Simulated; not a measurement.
The system is GdSi3, space group Pm-3m.

The structure is cubic, space group Pm-3m (No. 221). Conventional cell: a = 4.169 Å, b = 4.169 Å, c = 4.169 Å, α = 90.00°, β = 90.00°, γ = 90.00°. Nearest to Gd lie 12 Si at 2.95 Å. Si has 8 Si at 2.95 Å and 4 Gd at 2.95 Å nearest. Nearest to Si lie 8 Si at 2.95 Å and 4 Gd at 2.95 Å. Relaxed from a cell built as: invented: EuSn3 (Pm-3m) with Si for Sn, Gd for Eu. Farther neighbours are not listed.

```yaml
crystal:
  lattice:
    - [4.16892, 0.00000, 0.00000]
    - [0.00000, 8.33784, 0.00000]
    - [0.00000, 4.16892, 4.16892]
  atoms:
    - { symbol: Gd, position: [0.00000, 0.00000, 0.00000] }
    - { symbol: Gd, position: [0.00000, 0.50000, 0.00000] }
    - { symbol: Si, position: [0.00000, 0.00000, 0.50000] }
    - { symbol: Si, position: [0.00000, 0.50000, 0.50000] }
    - { symbol: Si, position: [0.50000, 0.25000, 0.00000] }
    - { symbol: Si, position: [0.50000, 0.75000, 0.00000] }
    - { symbol: Si, position: [0.50000, 0.75000, 0.50000] }
    - { symbol: Si, position: [0.50000, 0.25000, 0.50000] }
```

Level of theory: PBE with U = 6 eV on Gd f; plane-wave spin-polarised DFT, collinear, default PAW files, self-consistent single point. Run with cutoff 420 eV, 10×5×10 k-mesh, Fermi-Dirac occupations, smearing width 0.1 eV, initial order antiferro q=(0,1/2,1/2) +-, supercell matrix ([1, 0, 0], [0, 2, 0], [0, 1, 1]), start orbitals atoms, PAW set soft 2, starting moments 7 -7 0 0 0 0 0 0 μB. Functional: PBE with U = 6 eV on Gd f. The 4f shell is half filled, so it carries no orbital moment to first order.

Question: What does the calculation give for the site moment?

By Hund's rule a half-filled 4f shell holds seven parallel spins, so Gd carries about 7 μB. Opposed moments of equal size cancel, so the cell has no net moment. Symmetry leaves 3 kinds of site among the 8 atoms, and equivalent atoms carry values of equal size. Of the site moment by atom, the largest in size is 7.04 μB, on Gd1.

Site moment by atom:

```csv
atom,site moment (μB)
Gd1,7.04
Gd2,-7.04
Si3,0.00
Si4,0.00
Si5,0.00
Si6,0.00
Si7,0.00
Si8,0.00
```

Run time: 28 s on 2 threads of Arm Neoverse V1, shared host (SCF, PBE+U, spin-polarised, GdSi3, 8 atoms, k-mesh 10×5×10, cutoff 420 eV).

[Logs and program files are shortened in this print: banners, set-up blocks, solver, clock and traceback lines can be left out without a mark of their own.]

[Logs are printed without paths, hosts, clocks, repeated set-up lines and the standing remarks that a program may print on its own settings, such as how far it seeks lower states.]

[Hosts, paths, dates, database ids (printed as entryN), source tags and the programs' standing remarks are cut or masked in the printed files.]

[Where a cell is said to come from a database of computed structures, the database is the Materials Project.]
